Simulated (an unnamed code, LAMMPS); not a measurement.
**Amorphous 64SiO2-25Y2O3-11Al2O3 (mol %) (164 atoms): where an added charge goes**

Aim: add and remove one electron in amorphous 64SiO2-25Y2O3-11Al2O3 (mol %) (164 atoms), with atoms held and relaxed, and read trapping energy and localisation.

Calculated with the unnamed code; Kohn-Sham DFT, LDA, PAW (set soft_1), plane waves.

### 1. Set-up

The cell holds 164 atoms: 28 Si, 22 Y, 10 Al and 104 O. Cell: a = 13.264 Å, b = 13.264 Å, c = 13.264 Å, α = 90.0°, β = 90.0°, γ = 90.0°. 164 atoms (28 Si, 22 Er, 10 Al, 104 O) placed at random at 4.5 g/cm³, melted at 5000 K for 10 ps at fixed volume with the Morse and Coulomb pair potential with partial charges (Pedone, Malavasi, Menziani, Cormack and Segre, J. Phys. Chem. B 110, 11780 (2006)). Quenched from 5000 K to 300 K at 10 K/ps and fixed volume, held 10 ps at zero pressure, then minimised at fixed cell. Then Er was replaced by Y and the cell scaled by 1.01 (the potential has no terms for the new elements, so the cell is a start for a DFT relaxation).

Limits known from the start: The quench rate of 10 K/ps far exceeds what a furnace or splat quench reaches, so expect more defects and frozen-in strain than in a real sample. The starting topology of bonds comes from the classical model, and needn't be the one that DFT or experiment would give. Sampling is at Γ alone, for a cell whose shortest periodic width is 13 Å.

### 2. Single point at the start

The forces at the start show how far the geometry lies from a minimum of this functional.

The input, input.yaml:

```yaml
crystal:
  lattice:
    - [13.26404, 0.0, 0.0]
    - [0.0, 13.26404, 0.0]
    - [0.0, 0.0, 13.26404]
  atoms:
    - { symbol: Si, position: [0.81293, 0.76861, 0.39811] }
    - { symbol: Si, position: [0.48815, 0.47954, 0.15416] }
    - { symbol: Si, position: [0.01221, 0.07574, 0.04432] }
    - { symbol: Si, position: [0.74492, 0.5735, 0.52751] }
    - { symbol: Si, position: [0.19523, 0.75217, 0.22323] }
    - { symbol: Si, position: [0.29007, 0.2296, 0.70986] }
    - { symbol: Si, position: [0.62802, 0.03815, 0.20912] }
    - { symbol: Si, position: [0.73035, 0.52152, 0.13257] }
    - { symbol: Si, position: [0.34317, 0.23918, 0.4235] }
    - { symbol: Si, position: [0.40845, 0.91437, 0.49089] }
    - { symbol: Si, position: [0.30502, 0.59735, 0.48611] }
    - { symbol: Si, position: [0.08904, 0.09473, 0.68852] }
    - { symbol: Si, position: [0.36689, 0.13906, 0.91469] }
    - { symbol: Si, position: [0.45498, 0.0696, 0.6428] }
    - { symbol: Si, position: [0.65755, 0.68701, 0.26164] }
    - { symbol: Si, position: [0.22218, 0.45479, 0.66447] }
    - { symbol: Si, position: [0.56926, 0.40468, 0.84025] }
    - { symbol: Si, position: [0.0528, 0.31127, 0.99558] }
    - { symbol: Si, position: [0.4177, 0.66811, 0.02037] }
    - { symbol: Si, position: [0.43864, 0.76609, 0.69223] }
    - { symbol: Si, position: [0.87623, 0.19109, 0.73658] }
    - { symbol: Si, position: [0.8026, 0.195, 0.50916] }
    - { symbol: Si, position: [0.31794, 0.45634, 0.30771] }
    - { symbol: Si, position: [0.82189, 0.96875, 0.76074] }
    - { symbol: Si, position: [0.77528, 0.11502, 0.04445] }
    - { symbol: Si, position: [0.03353, 0.71561, 0.61543] }
    - { symbol: Si, position: [0.16766, 0.33201, 0.20082] }
    - { symbol: Si, position: [0.66392, 0.80608, 0.69677] }
    - { symbol: "Y", position: [0.95419, 0.59947, 0.98311] }
    - { symbol: "Y", position: [0.96293, 0.9597, 0.51674] }
    - { symbol: "Y", position: [0.63274, 0.13741, 0.82235] }
    - { symbol: "Y", position: [0.78176, 0.38361, 0.33199] }
    [... 126 atom lines left out ...]
    - { symbol: O, position: [0.61685, 0.33984, 0.33073] }
    - { symbol: O, position: [0.72167, 0.90544, 0.73676] }
    - { symbol: O, position: [0.90252, 0.74333, 0.31953] }
    - { symbol: O, position: [0.85281, 0.26568, 0.42522] }
    - { symbol: O, position: [0.48079, 0.11694, 0.88715] }
    - { symbol: O, position: [0.65197, 0.80775, 0.57761] }
kpoints:
  mp_grid: { grid: [1, 1, 1] }
hamiltonian:
  xc: lda
  pseudopotentials: { kind: paw, paw: { folder: soft_1 }, xc_functional: pbe }
scf:
  occupations: { method: fixed }
output:
  forces: true
```

On the command line:

```bash
> dft run input.yaml --threads 8 --pin off --max-ram 15872MiB --backend cpu --events-out ev --progress --plain --runs-dir out
```

Numbers of over 12 decimals in the logs are rounded to 6 here.

What it wrote:

```text
[...]
Pseudopotentials: kind: paw
Pseudopotential: Si, paw, valence charge 4, recommended cutoff 420 eV (normal), soft_1/Si.paw
Pseudopotential: Y, paw, valence charge 11, recommended cutoff 420 eV (normal), soft_1/Y.paw
Pseudopotential: Al, paw, valence charge 3, recommended cutoff 420 eV (normal), soft_1/Al.paw
Pseudopotential: O, paw, valence charge 6, recommended cutoff 420 eV (normal), soft_1/O.paw
[... 3 lines on functional and potentials left out ...]
Crystal: 164 atoms, lattice volume = 2333.606 Å³
Basis set: ecut = 420 eV, 45769 PW (Γ)
Bands: 668, of which v1, the nominal top of the filled ones, is band 504 counted from 1 (503 counted from 0)
Symmetry: 1 space group operations
Space group: P1 (ITA 1), of the structure as read, at distance tolerance 1.3e-4 Å
k-points: 1
[... 13 lines on functional and potentials left out ...]
Initial density: superposition of atomic densities (chi_scale 0.1, normalization cell, long waves 25 % of neutral atoms (reshape's long-wave potential 1.25 eV rms, cloud 2.56 Å wide))
Initial wavefunctions: pseudopotential atomic-orbital guess
[...]
SCF iter   1: F=—  HF=-162634.262905 eV  |F-HF|=—  |Δ(HF+E_count)|=         —  Δρ=7.83e-2  dr2=2.26e2  ethr=3.10e-3  ⟨swp⟩=5.0  Hψ=1963  notcnv=0  defer=161
preconditioner: auto → Resta (q_TF=auto, 2.372 Å⁻¹)  ε∞=4.2  [insulator: Δε(μ)=0.329 eV  Ē_g=12.439 eV  n_scr=514 (ndim 8)  ℏωp=22.2 eV  f_vac=0.032  ε∞_Penn≈4.2]
SCF iter   2: F=—  HF=-162576.491525 eV  |F-HF|=—  |Δ(HF+E_count)|=    5.78e1  Δρ=3.73e-2  dr2=5.30e1  ethr=3.10e-3  ⟨swp⟩=3.0  Hψ=1173  notcnv=0  defer=158
SCF iter   3: F=—  HF=-162561.406487 eV  |F-HF|=—  |Δ(HF+E_count)|=    1.51e1  Δρ=1.70e-2  dr2=1.17e1  ethr=3.10e-3  ⟨swp⟩=3.0  Hψ=1154  notcnv=0  defer=156
automatic band count: iteration 3 solves 664 bands in place of 668: the levels show a gap, and the empty bands left out lie too high to hold charge; the band table lists the bands solved (type scf.n_extra_bands for more)
SCF iter   4: F=—  HF=-162558.186206 eV  |F-HF|=—  |Δ(HF+E_count)|=    3.22e0  Δρ=7.03e-3  dr2=1.19e0  ethr=1.16e-3  ⟨swp⟩=4.0  Hψ=855  notcnv=0  defer=157
SCF iter   5: F=—  HF=-162558.028037 eV  |F-HF|=—  |Δ(HF+E_count)|=   1.58e-1  Δρ=4.63e-3  dr2=5.11e-1  ethr=1.18e-4  ⟨swp⟩=3.0  Hψ=1010  notcnv=0  defer=158
[...]
SCF iter  14: F=—  HF=-162557.951379 eV  |F-HF|=—  |Δ(HF+E_count)|=   1.80e-7  Δρ=3.23e-6  dr2=2.47e-7  ethr=6.58e-11  ⟨swp⟩=2.0  Hψ=884  notcnv=0  defer=157
SCF iter  15: F=-162557.951379 eV  HF=-162557.951379 eV  |F-HF|=9.43e-9  |Δ(HF+E_count)|=   1.08e-8  Δρ=1.05e-6  dr2=3.19e-8  ethr=9.92e-12  ⟨swp⟩=4.0  Hψ=1957  notcnv=0
SCF 1 converged in 15 iterations: F = -162557.951379 eV  dr2 = 3.19e-8
[...]
SCF converged after 15 iterations
Free energy (F): -162557.951379 eV
Harris-Foulkes:  -162557.951379 eV  (|F-HF|=9.43e-9)
Internal energy: -162557.951379 eV  (E = F + TS)
E sigma→0 (E₀):  -162557.951379 eV
Fermi energy:    4.604725 eV
--- Per-component energies (eV) ---
[...]
Σ components = -162557.951379   (vs F -162557.951379, Δ=0.00e0)
--- Forces (eV/Å), atoms counted from 1 ---
  atom   1  Si    -0.91806792    -1.69086013    -0.94826749
  atom   2  Si    -0.39531627     0.48819780    -0.75408796
  atom   3  Si    -0.99025511     1.38298016     0.87821958
  atom   4  Si    -0.41023507     0.63408481     0.05086620
[...]
atom 164  O     -0.27092150    -0.45151027    -0.64779181
  max |Σ_I F_I| component: 1.54e-4 eV/Å
```

Wall time 21 s (8 threads of AMD EPYC 7B13 (Zen 3), shared host); peak memory 3.4 GiB; 2.6 min of CPU time.

The column dr2 measures how far the density is from self-consistency, as an energy; F and HF (Harris–Foulkes) agree once it is small.

The r.m.s. force at the start is 0.69 eV/Å.

### 3. Relaxation

The atoms are relaxed in the fixed cell, aiming at the force tolerance of the input.

The input, input.yaml:

```yaml
crystal:
  lattice:
    - [13.26404, 0.0, 0.0]
    - [0.0, 13.26404, 0.0]
    - [0.0, 0.0, 13.26404]
  atoms:
    [... the 164 atom lines of step 2 ...]
kpoints:
  mp_grid: { grid: [1, 1, 1] }
hamiltonian:
  xc: lda
  pseudopotentials: { kind: paw, paw: { folder: soft_1 }, xc_functional: pbe }
scf:
  occupations: { method: fixed }
output:
  forces: true
relax:
  f_tol: 0.05
  max_steps: 120
```

What it wrote:

```text
[...]
Crystal: 164 atoms, lattice volume = 2333.606 Å³
Basis set: ecut = 420 eV, 45769 PW (Γ)
Bands: 668, of which v1, the nominal top of the filled ones, is band 504 counted from 1 (503 counted from 0)
Symmetry: 1 space group operations
[...]
k-points: 1
[...]
SCF iter   1: F=—  HF=-162634.262905 eV  |F-HF|=—  |Δ(HF+E_count)|=         —  Δρ=7.83e-2  dr2=2.26e2  ethr=3.10e-3  ⟨swp⟩=5.0  Hψ=1963  notcnv=0  defer=161
[...]
SCF iter   5: F=—  HF=-162558.028019 eV  |F-HF|=—  |Δ(HF+E_count)|=   1.58e-1  Δρ=4.63e-3  dr2=5.11e-1  ethr=1.18e-4  ⟨swp⟩=3.0  Hψ=1010  notcnv=0  defer=158
[...]
SCF iter  10: F=—  HF=-162557.951336 eV  |F-HF|=—  |Δ(HF+E_count)|=   1.09e-5  Δρ=6.42e-5  dr2=1.23e-4  ethr=5.60e-8  ⟨swp⟩=2.0  Hψ=841  notcnv=0  defer=158
SCF iter  11: F=-162557.951367 eV  HF=-162557.951375 eV  |F-HF|=7.46e-6  |Δ(HF+E_count)|=   3.85e-5  Δρ=3.31e-5  dr2=2.76e-5  ethr=6.20e-9  ⟨swp⟩=2.0  Hψ=1957  notcnv=0
SCF 1 converged in 11 iterations: F = -162557.951367 eV  dr2 = 2.76e-5
[...]
relax step   1: F+E_penalty+E_count = -162557.95136732 eV  Δ(F+E_penalty+E_count) = +0.000e0 eV  max|allowed force component| = 2.368e0 eV/Å  Δτ_max = 0.0000 Å  (11 SCF iters, dr2 threshold 6.25e-5 eV, accepted)
[... from here on, the SCF cycles and remarks between the steps are left out ...]
relax step   2: F+E_penalty+E_count = -162561.53985229 eV  Δ(F+E_penalty+E_count) = -3.588e0 eV  max|allowed force component| = 1.505e0 eV/Å  Δτ_max = 0.1950 Å  (8 SCF iters, dr2 threshold 1.00e-4 eV, accepted)
relax step   3: F+E_penalty+E_count = -162562.63811069 eV  Δ(F+E_penalty+E_count) = -1.098e0 eV  max|allowed force component| = 9.724e-1 eV/Å  Δτ_max = 0.1049 Å  (7 SCF iters, dr2 threshold 1.00e-4 eV, accepted)
relax step   4: F+E_penalty+E_count = -162563.37266636 eV  Δ(F+E_penalty+E_count) = -7.346e-1 eV  max|allowed force component| = 3.469e-1 eV/Å  Δτ_max = 0.2000 Å  (7 SCF iters, dr2 threshold 1.00e-4 eV, accepted)
relax step   5: F+E_penalty+E_count = -162563.67486682 eV  Δ(F+E_penalty+E_count) = -3.022e-1 eV  max|allowed force component| = 2.094e-1 eV/Å  Δτ_max = 0.2000 Å  (7 SCF iters, dr2 threshold 1.53e-5 eV, accepted)
relax step   6: F+E_penalty+E_count = -162563.83188775 eV  Δ(F+E_penalty+E_count) = -1.570e-1 eV  max|allowed force component| = 1.211e-1 eV/Å  Δτ_max = 0.2000 Å  (8 SCF iters, dr2 threshold 5.58e-6 eV, accepted)
relax step   7: F+E_penalty+E_count = -162563.90186177 eV  Δ(F+E_penalty+E_count) = -6.997e-2 eV  max|allowed force component| = 1.666e-1 eV/Å  Δτ_max = 0.2000 Å  (8 SCF iters, dr2 threshold 4.91e-6 eV, accepted)
relax step   8: F+E_penalty+E_count = -162563.92920513 eV  Δ(F+E_penalty+E_count) = -2.734e-2 eV  max|allowed force component| = 1.925e-1 eV/Å  Δτ_max = 0.1936 Å  (7 SCF iters, dr2 threshold 9.30e-6 eV, accepted)
relax step   9: F+E_penalty+E_count = -162563.93217428 eV  Δ(F+E_penalty+E_count) = -2.969e-3 eV  max|allowed force component| = 2.937e-1 eV/Å  Δτ_max = 0.1882 Å  (6 SCF iters, dr2 threshold 3.71e-5 eV, accepted)
relax step  10: F+E_penalty+E_count = -162563.99783381 eV  Δ(F+E_penalty+E_count) = -6.566e-2 eV  max|allowed force component| = 1.157e-1 eV/Å  Δτ_max = 0.2000 Å  (6 SCF iters, dr2 threshold 8.63e-5 eV, accepted)
relax step  11: F+E_penalty+E_count = -162563.94954124 eV  Δ(F+E_penalty+E_count) = +4.829e-2 eV  max|allowed force component| = 4.232e-1 eV/Å  Δτ_max = 0.2000 Å  (11 SCF iters, rejected (line search))
relax step  12: F+E_penalty+E_count = -162564.01019319 eV  Δ(F+E_penalty+E_count) = -1.236e-2 eV  max|allowed force component| = 6.053e-2 eV/Å  Δτ_max = 0.0427 Å  (11 SCF iters, accepted)
relax step  13: F+E_penalty+E_count = -162564.02274784 eV  Δ(F+E_penalty+E_count) = -1.255e-2 eV  max|allowed force component| = 8.441e-2 eV/Å  Δτ_max = 0.0880 Å  (9 SCF iters, accepted)
relax step  14: F+E_penalty+E_count = -162564.02626662 eV  Δ(F+E_penalty+E_count) = -3.519e-3 eV  max|allowed force component| = 3.380e-2 eV/Å  Δτ_max = 0.0270 Å  (9 SCF iters, accepted)
SCF converged after 9 iterations
Free energy (F): -162564.026267 eV
[...]
Internal energy: -162564.026267 eV  (E = F + TS)
E sigma→0 (E₀):  -162564.026267 eV
Fermi energy:    4.319290 eV
[...]
Σ components = -162564.026267   (vs F -162564.026267, Δ=0.00e0)
--- Forces (eV/Å), atoms counted from 1 ---
  atom   1  Si    -0.01590284    -0.01215673     0.00263763
  atom   2  Si    -0.00747709     0.00995520    -0.00764901
  atom   3  Si     0.00339987     0.00947282     0.00752070
  atom   4  Si    -0.00063469    -0.01290339    -0.00328566
[...]
atom 164  O      0.00658425     0.00465247     0.00696826
  max |Σ_I F_I| component: 2.70e-4 eV/Å
--- Relaxed structure (14 steps of the walk, 13 accepted, 0 SCFs on fresh bases) ---
  F+E_penalty+E_count = -162564.02626662 eV   max|allowed force component| = 3.380e-2 eV/Å
  atoms:
    - { symbol: Si, position: [0.804083, 0.769698, 0.402653] }
    - { symbol: Si, position: [0.481583, 0.479190, 0.151467] }
    - { symbol: Si, position: [0.013384, 0.095884, 0.064280] }
    - { symbol: Si, position: [0.747741, 0.577247, 0.531340] }
[...]
- { symbol: O, position: [0.649563, 0.795272, 0.579913] }
```

It took 3.3 min on 8 threads; peak memory 3.4 GiB; 24 min of CPU time.

The relaxation converged after 14 steps, 6.07 eV below its start, with a largest force component of 0.034 eV/Å.

[end of part 1 of 4]

[Logs are printed without paths, hosts, clocks, repeated set-up lines and the standing remarks that a program may print on its own settings, such as how far it seeks lower states.]

[Hosts, paths, dates, database ids (printed as entryN), source tags and the programs' standing remarks are cut or masked in the printed files.]
